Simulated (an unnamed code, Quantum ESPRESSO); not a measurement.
# Mode couplings of Al (Fm-3m) in a second program

Wanted: phonons, linewidths and couplings of Al (Fm-3m) from a second program.

Main program and level: the unnamed code and Quantum ESPRESSO 7.5; DFT PBE, scalar-relativistic, plane waves, PAW, in the first sound run; inputs show where later runs differ.

Most raw output is cut from this account.

### Step 1. Starting point

Symmetry: Fm-3m, No. 225, cubic system. Conventional cell: a = 4.050 Å, b = 4.050 Å, c = 4.050 Å, α = 90.00°, β = 90.00°, γ = 90.00°. Al has 12 Al at 2.86 Å nearest.

### Step 2. Relaxing cell and atoms

The structure is brought to rest under this functional.

The input, input.yaml:

```yaml
crystal:
  lattice:
    - [0.0, 2.024805, 2.024805]
    - [2.024805, 0.0, 2.024805]
    - [2.024805, 2.024805, 0.0]
  atoms:
    - { symbol: Al, position: [0.0, 0.0, 0.0] }
kpoints:
  mp_grid: { grid: [12, 12, 12] }
hamiltonian:
  xc: pbe
scf:
  occupations: { method: gaussian, width: 0.1 }
output:
  forces: true
  stress: true
  eigenvalues: true
relax:
  adjacent_minimum: "off"
  f_tol: 0.005
  max_steps: 80
  cell: { stress_tol: 0.05 }
```

Started as:

```bash
> dft run input.yaml --threads 4 --pin off --max-ram 8192MiB --backend cpu --events-out ev --progress --plain --runs-dir out
```

It took 0.75 s on 4 threads of Arm Neoverse V2, shared host; peak memory 0.25 GiB; 2.2 s of CPU time.

Step by step:

```
step  energy less that of the first step (eV)  largest force component (eV/Å)  pressure (GPa)  volume (Å³)
   1                                   0.0000                          0.0000           -0.32        16.60
   2                                  -0.0001                          0.0000            0.06        16.52
   3                                  -0.0001                          0.0000            0.00        16.54
   4                                  -0.0001                          0.0000            0.00        16.54
```

The log counts 1 steps on a newly chosen plane-wave basis, not all of them marked here; energy and pressure can jump at such steps.

```
conventional cell, symmetrised  before  after  change
                         a (Å)   4.050  4.044  -0.1 %
                         b (Å)   4.050  4.044  -0.1 %
                         c (Å)   4.050  4.044  -0.1 %
              volume (Å³/atom)   16.60  16.54  -0.4 %
```

The relaxed structure:

```cif
data_structure
_symmetry_space_group_name_H-M 'P 1'
_symmetry_Int_Tables_number 1
_cell_length_a 2.8597
_cell_length_b 2.8597
_cell_length_c 2.8597
_cell_angle_alpha 60.000
_cell_angle_beta 60.000
_cell_angle_gamma 60.000
_cell_volume 16.54
loop_
_atom_site_label
_atom_site_type_symbol
_atom_site_fract_x
_atom_site_fract_y
_atom_site_fract_z
_atom_site_occupancy
Al1 Al 0.00000 0.00000 0.00000 1
```

This step gave:

```
pressure          : -0.002916 GPa
volume per atom   : 16.54 Å³
metallic on mesh  : yes
gap on the k-mesh : 0 eV
```

The largest force is now zero by symmetry and the largest stress component 0.0029 GPa.

### Step 3. Second program, ground state

ph.x needs a tightly converged ground state on the same k mesh; the cell is that of the step before.

This step: DFT PBE, scalar-relativistic, plane waves, GBRV ultrasoft pseudopotentials (Quantum ESPRESSO 7.5).

The input, pw.in:

```
&CONTROL
  calculation = 'scf'
  prefix      = 'x'
  outdir      = './tmp'
  pseudo_dir  = './pseudo'
  tprnfor     = .true.
  tstress     = .true.
/
&SYSTEM
  ibrav       = 0
  nat         = 1
  ntyp        = 1
  ecutwfc     = 45.0
  ecutrho     = 360.0
  occupations = 'smearing'
  smearing    = 'fd'
  degauss     = 0.00734986
  nbnd        = 8
/
&ELECTRONS
  conv_thr    = 1.0d-11
  mixing_beta = 0.5
/
ATOMIC_SPECIES
 Al     26.9815  Al.upf
CELL_PARAMETERS angstrom
     0.000000000    2.022135654    2.022135654
     2.022135654    0.000000000    2.022135654
     2.022135654    2.022135654    0.000000000
ATOMIC_POSITIONS crystal
 Al     0.000000000   0.000000000   0.000000000
K_POINTS automatic
 12 12 12 0 0 0
```

Started as:

```bash
> OMP_NUM_THREADS=1 mpirun -n 4 pw.x -nk 4 -in pw.in > pw.x.log
```

This step gave:

- pressure: -0.066 GPa

With these potentials, mesh and smearing the cell is at -0.066 GPa.

### Step 4. Phonons and couplings with ph.x: Fermi–Dirac smearing of 0.1 eV

ph.x gives each mode's frequency and linewidth; λ of a mode follows from Gaussian double-delta sums over the k mesh, here at four widths.

The input, ph.in:

```
phonons and couplings
&INPUTPH
  prefix          = 'x'
  outdir          = './tmp'
  tr2_ph          = 1.0d-15
  fildyn          = 'x.dyn'
  fildvscf        = 'dvscf'
  ldisp           = .true.
  nq1             = 3
  nq2             = 3
  nq3             = 3
  electron_phonon = 'simple'
  el_ph_ngauss    = 0
  el_ph_sigma     = 0.00734986
  el_ph_nsigma    = 4
  alpha_mix(1)    = 0.5
  amass(1)        = 26.9815
/
```

Started as:

```bash
> OMP_NUM_THREADS=1 mpirun -n 4 ph.x -nk 4 -in ph.in > ph.x.log
```

Numbers from this step:

```yaml
highest_frequency_solved_or_plainly_interpolated: 276.6 cm⁻¹
omega_log_against_width: 28.17, 26.86, 26.68, 26.86 meV, at widths 0.1 to 0.4 eV
```

As ph.x prints them, no sum rule imposed; at the zone centre the sum is no linewidth. Double-delta sums:

```
q1      q2       q3  star  mode  omega (meV)  lambda_q, sigma 0.1 eV  lambda_q, sigma 0.2 eV  lambda_q, sigma 0.3 eV  lambda_q, sigma 0.4 eV  half width at sigma 0.2 (meV)
 0       0        0     1     1      -0.2635                       0                       0                       0                       0                              0
 0       0        0     1     2      -0.2635                       0                       0                       0                       0                              0
 0       0        0     1     3      -0.2635                       0                       0                       0                       0                              0
 0       0   0.3333     8     1        15.95                  0.0019                  0.0333                  0.0437                  0.0407                       0.005252
 0       0   0.3333     8     2        15.95                  0.0019                  0.0333                  0.0437                  0.0407                       0.005252
 0       0   0.3333     8     3        33.81                  0.0073                  0.0721                  0.1164                  0.1443                        0.05124
 0  0.3333   0.3333     6     1        19.39                  0.1181                  0.2472                  0.2761                  0.2487                        0.05773
 0  0.3333   0.3333     6     2        19.39                  0.1181                  0.2472                  0.2761                  0.2487                        0.05773
 0  0.3333   0.3333     6     3        32.37                  0.6045                  0.6731                  0.5253                  0.4203                         0.4382
 0  0.3333  -0.3333    12     1        22.02                  0.1112                   0.108                  0.0786                  0.0658                        0.03251
 0  0.3333  -0.3333    12     2        33.86                  0.0396                  0.0814                  0.1131                   0.118                        0.05802
 0  0.3333  -0.3333    12     3        34.29                   0.116                  0.1333                  0.1481                  0.1377                        0.09739
```

Mean over the q mesh without its centre; few wavevectors enter, so none of the widths can be taken as converged. Coupling constant λ, lambda against Gaussian width:

```
Gaussian width (eV)  coupling constant λ, lambda
              0.100                        0.321
              0.200                        0.461
              0.300                        0.468
              0.400                        0.430
```

λ runs from 0.321 at 0.1 eV to 0.430 at 0.4 eV.

### Step 5. Deformation potentials: PseudoDojo files, cutoff 544.228 eV, Fermi–Dirac smearing of 0.1 eV

The exported deformation potentials allow the same Gaussian double-delta sums that other programs print.

This step: DFT PBE, scalar-relativistic, plane waves, PseudoDojo norm-conserving pseudopotentials (unnamed code).

The input, input.yaml:

```yaml
crystal:
  lattice:
    - [0.0, 2.0221356539, 2.0221356539]
    - [2.0221356539, 0.0, 2.0221356539]
    - [2.0221356539, 2.0221356539, 0.0]
  atoms:
    - { symbol: Al, position: [0.0, 0.0, 0.0] }
kpoints:
  mp_grid: { grid: [10, 10, 10] }
hamiltonian:
  xc: pbe
  pseudopotentials: { kind: nc, accuracy: standard }
scf:
  occupations: { method: fermi_dirac, width: 0.1 }
  n_extra_bands: 10
output:
  eigenvalues: true
basis:
  ecutwfc: 544.228
phonons:
  method: dfpt
  qmesh: [2, 2, 2]
  temperatures: { t_max: 1000, t_step: 50 }
  qpath:
    path:
      - [[0.0, 0.0, 0.0], [0.5, 0.0, 0.5], [0.625, 0.25, 0.625]]
      - [[0.375, 0.375, 0.75], [0.0, 0.0, 0.0], [0.5, 0.5, 0.5], [0.5, 0.25, 0.75], [0.5, 0.0, 0.5]]
    npoints: 10
  electron_phonon_deformation_potentials: { window_half_width: 2.5 }
```

Started as:

```bash
> dft run input.yaml --threads 4 --pin off --max-ram 8192MiB --backend cpu --events-out ev --progress --plain --runs-dir out
```

The job ended after 2.2 s (4 threads; peak memory 0.56 GiB).

This step gave:

* zero point energy: 0.03550 eV/cell
* share of imaginary modes in the plain interpolation between solved wavevectors: 0
* highest frequency, solved or plainly interpolated: 316.2 cm⁻¹
* Debye temperature (second moment): 373 K

Allen's double-delta sum on the run's k mesh, delta = exp(-(x/sigma)^2)/(sigma sqrt(pi)); at the zone centre the sum is no linewidth. Double-delta sums:

```
q1    q2    q3  star  mode  omega (meV)  lambda_q, sigma 0.05 eV  lambda_q, sigma 0.1 eV  lambda_q, sigma 0.2 eV  lambda_q, sigma 0.3 eV  lambda_q, sigma 0.4 eV  half width at sigma 0.2 (meV)  <D²> at sigma 0.2 ((eV/Å)²)  nesting at sigma 0.2 (1/eV²)
 0     0  -0.5     4     1        16.27                  0.03519                   0.384                   0.336                  0.2373                  0.2042                        0.09854                        1.416                         0.143
 0     0  -0.5     4     2        16.27                  0.03519                   0.384                   0.336                  0.2373                  0.2042                        0.09854                        1.416                         0.143
 0     0  -0.5     4     3        39.21                  0.01372                  0.1497                  0.1431                  0.1548                  0.1712                         0.2439                        3.504                         0.143
 0  -0.5  -0.5     3     1        21.81                    6.154                   2.216                   1.045                  0.7514                  0.5952                         0.5509                        3.736                         0.303
 0  -0.5  -0.5     3     2        21.81                    6.154                   2.216                   1.045                  0.7514                  0.5952                         0.5509                        3.736                         0.303
 0  -0.5  -0.5     3     3        35.45                  0.02188                  0.7791                  0.8019                  0.5294                  0.3749                          1.117                        7.575                         0.303
```

Mean over the q mesh without its centre; few wavevectors enter, so none of the widths can be taken as converged. The coupling constant λ, lambda by Gaussian width:

```
Gaussian width (eV)  coupling constant λ, lambda
              0.050                         5.33
              0.100                         2.76
              0.200                         1.71
              0.300                         1.23
              0.400                         1.00
```

Among the solved wavevectors the lowest mode, translations apart, is 131 cm⁻¹, so these are real on this k mesh.

### Step 6. Ground state with pw.x

This step: DFT PBE, scalar-relativistic, plane waves, PseudoDojo norm-conserving pseudopotentials (Quantum ESPRESSO 7.5).

Edit pw.in of step 3 so:

```diff
@@ -12,4 +12,4 @@
   ntyp        = 1
-  ecutwfc     = 45.0
-  ecutrho     = 360.0
+  ecutwfc     = 40.0
+  ecutrho     = 160.0
   occupations = 'smearing'
@@ -32,2 +32,2 @@
 K_POINTS automatic
- 12 12 12 0 0 0
+ 10 10 10 0 0 0
```

Started as:

```bash
> OMP_NUM_THREADS=1 mpirun -n 4 pw.x -nk 4 -in pw.in > pw.x.log
```

Numbers from this step:

```yaml
pressure: -0.3980 GPa
```

With these potentials, mesh and smearing the cell is at -0.40 GPa.

### Step 7. Second program, linear response: Fermi–Dirac smearing of 0.1 eV

Edit ph.in of step 4 so:

```diff
@@ -8,5 +8,5 @@
   ldisp           = .true.
-  nq1             = 3
-  nq2             = 3
-  nq3             = 3
+  nq1             = 2
+  nq2             = 2
+  nq3             = 2
   electron_phonon = 'simple'
```

Started as:

```bash
> OMP_NUM_THREADS=1 mpirun -n 4 ph.x -nk 4 -in ph.in > ph.x.log
```

Numbers from this step:

| Quantity | Value |
| --- | --- |
| omega log against width | 22.48, 23.15, 23.32, 23.31 meV, at widths 0.1 to 0.4 eV |

As ph.x prints them, no sum rule imposed; at the zone centre the sum is no linewidth. Double-delta sums:

```
q1   q2   q3  star  mode  omega (meV)  lambda_q, sigma 0.1 eV  lambda_q, sigma 0.2 eV  lambda_q, sigma 0.3 eV  lambda_q, sigma 0.4 eV  half width at sigma 0.2 (meV)
 0    0    0     1     1     -0.04066                       0                       0                       0                       0                        8.27e-5
 0    0    0     1     2     -0.04066                       0                       0                       0                       0                        8.27e-5
 0    0    0     1     3     -0.04066                       0                       0                       0                       0                        8.27e-5
 0    0  0.5     4     1        16.27                   0.384                   0.336                  0.2373                  0.2042                        0.09855
 0    0  0.5     4     2        16.27                   0.384                   0.336                  0.2373                  0.2042                        0.09855
 0    0  0.5     4     3        39.21                  0.1497                  0.1431                  0.1548                  0.1712                         0.2438
 0  0.5  0.5     3     1         21.8                   2.216                   1.045                  0.7515                  0.5952                          0.551
 0  0.5  0.5     3     2         21.8                   2.216                   1.045                  0.7515                  0.5952                          0.551
 0  0.5  0.5     3     3        35.45                  0.7791                  0.8019                  0.5294                  0.3749                          1.117
```

Mean over the q mesh without its centre; few wavevectors enter, so none of the widths can be taken as converged. Coupling constant λ, lambda against Gaussian width:

```
Gaussian width (eV)  coupling constant λ, lambda
              0.100                         2.76
              0.200                         1.71
              0.300                         1.23
              0.400                         1.00
```

λ runs from 2.76 at 0.1 eV to 1.00 at 0.4 eV.

### Step 8. Summary of results

| Item | Value |
| --- | --- |
| phonon run of the rows without a label of their own | PBE, q 2×2×2, k 10×10×10 |
| coupling λ by Gaussian sums at 0.2 eV, Quantum ESPRESSO, GBRV, cutoff 612 eV, q 3×3×3, k 12×12×12 | 0.461 |
| coupling λ by Gaussian sums at 0.2 eV, the unnamed code, PseudoDojo, cutoff 544 eV, q 2×2×2, k 10×10×10 | 1.71 |
| coupling λ by Gaussian sums at 0.2 eV, Quantum ESPRESSO, PseudoDojo, cutoff 544 eV, q 2×2×2, k 10×10×10 | 1.71 |

In words: Under gradient-corrected functionals ph.x can misplace modes where the density is low; no frozen-phonon run checks these frequencies. With the same potentials, cutoff and meshes the two programs' mean λ differ by under 0.1 % over the four widths. In the last run that gave them, λ from the Gaussian sums still varies by a factor of 2.8 between widths of 0.1 and 0.4 eV; these sums hold few wavevectors and leave out the zone centre.

[Logs are printed without paths, hosts, clocks, repeated set-up lines and the standing remarks that a program may print on its own settings, such as how far it seeks lower states.]

[Hosts, paths, dates, database ids (printed as entryN), source tags and the programs' standing remarks are cut or masked in the printed files.]
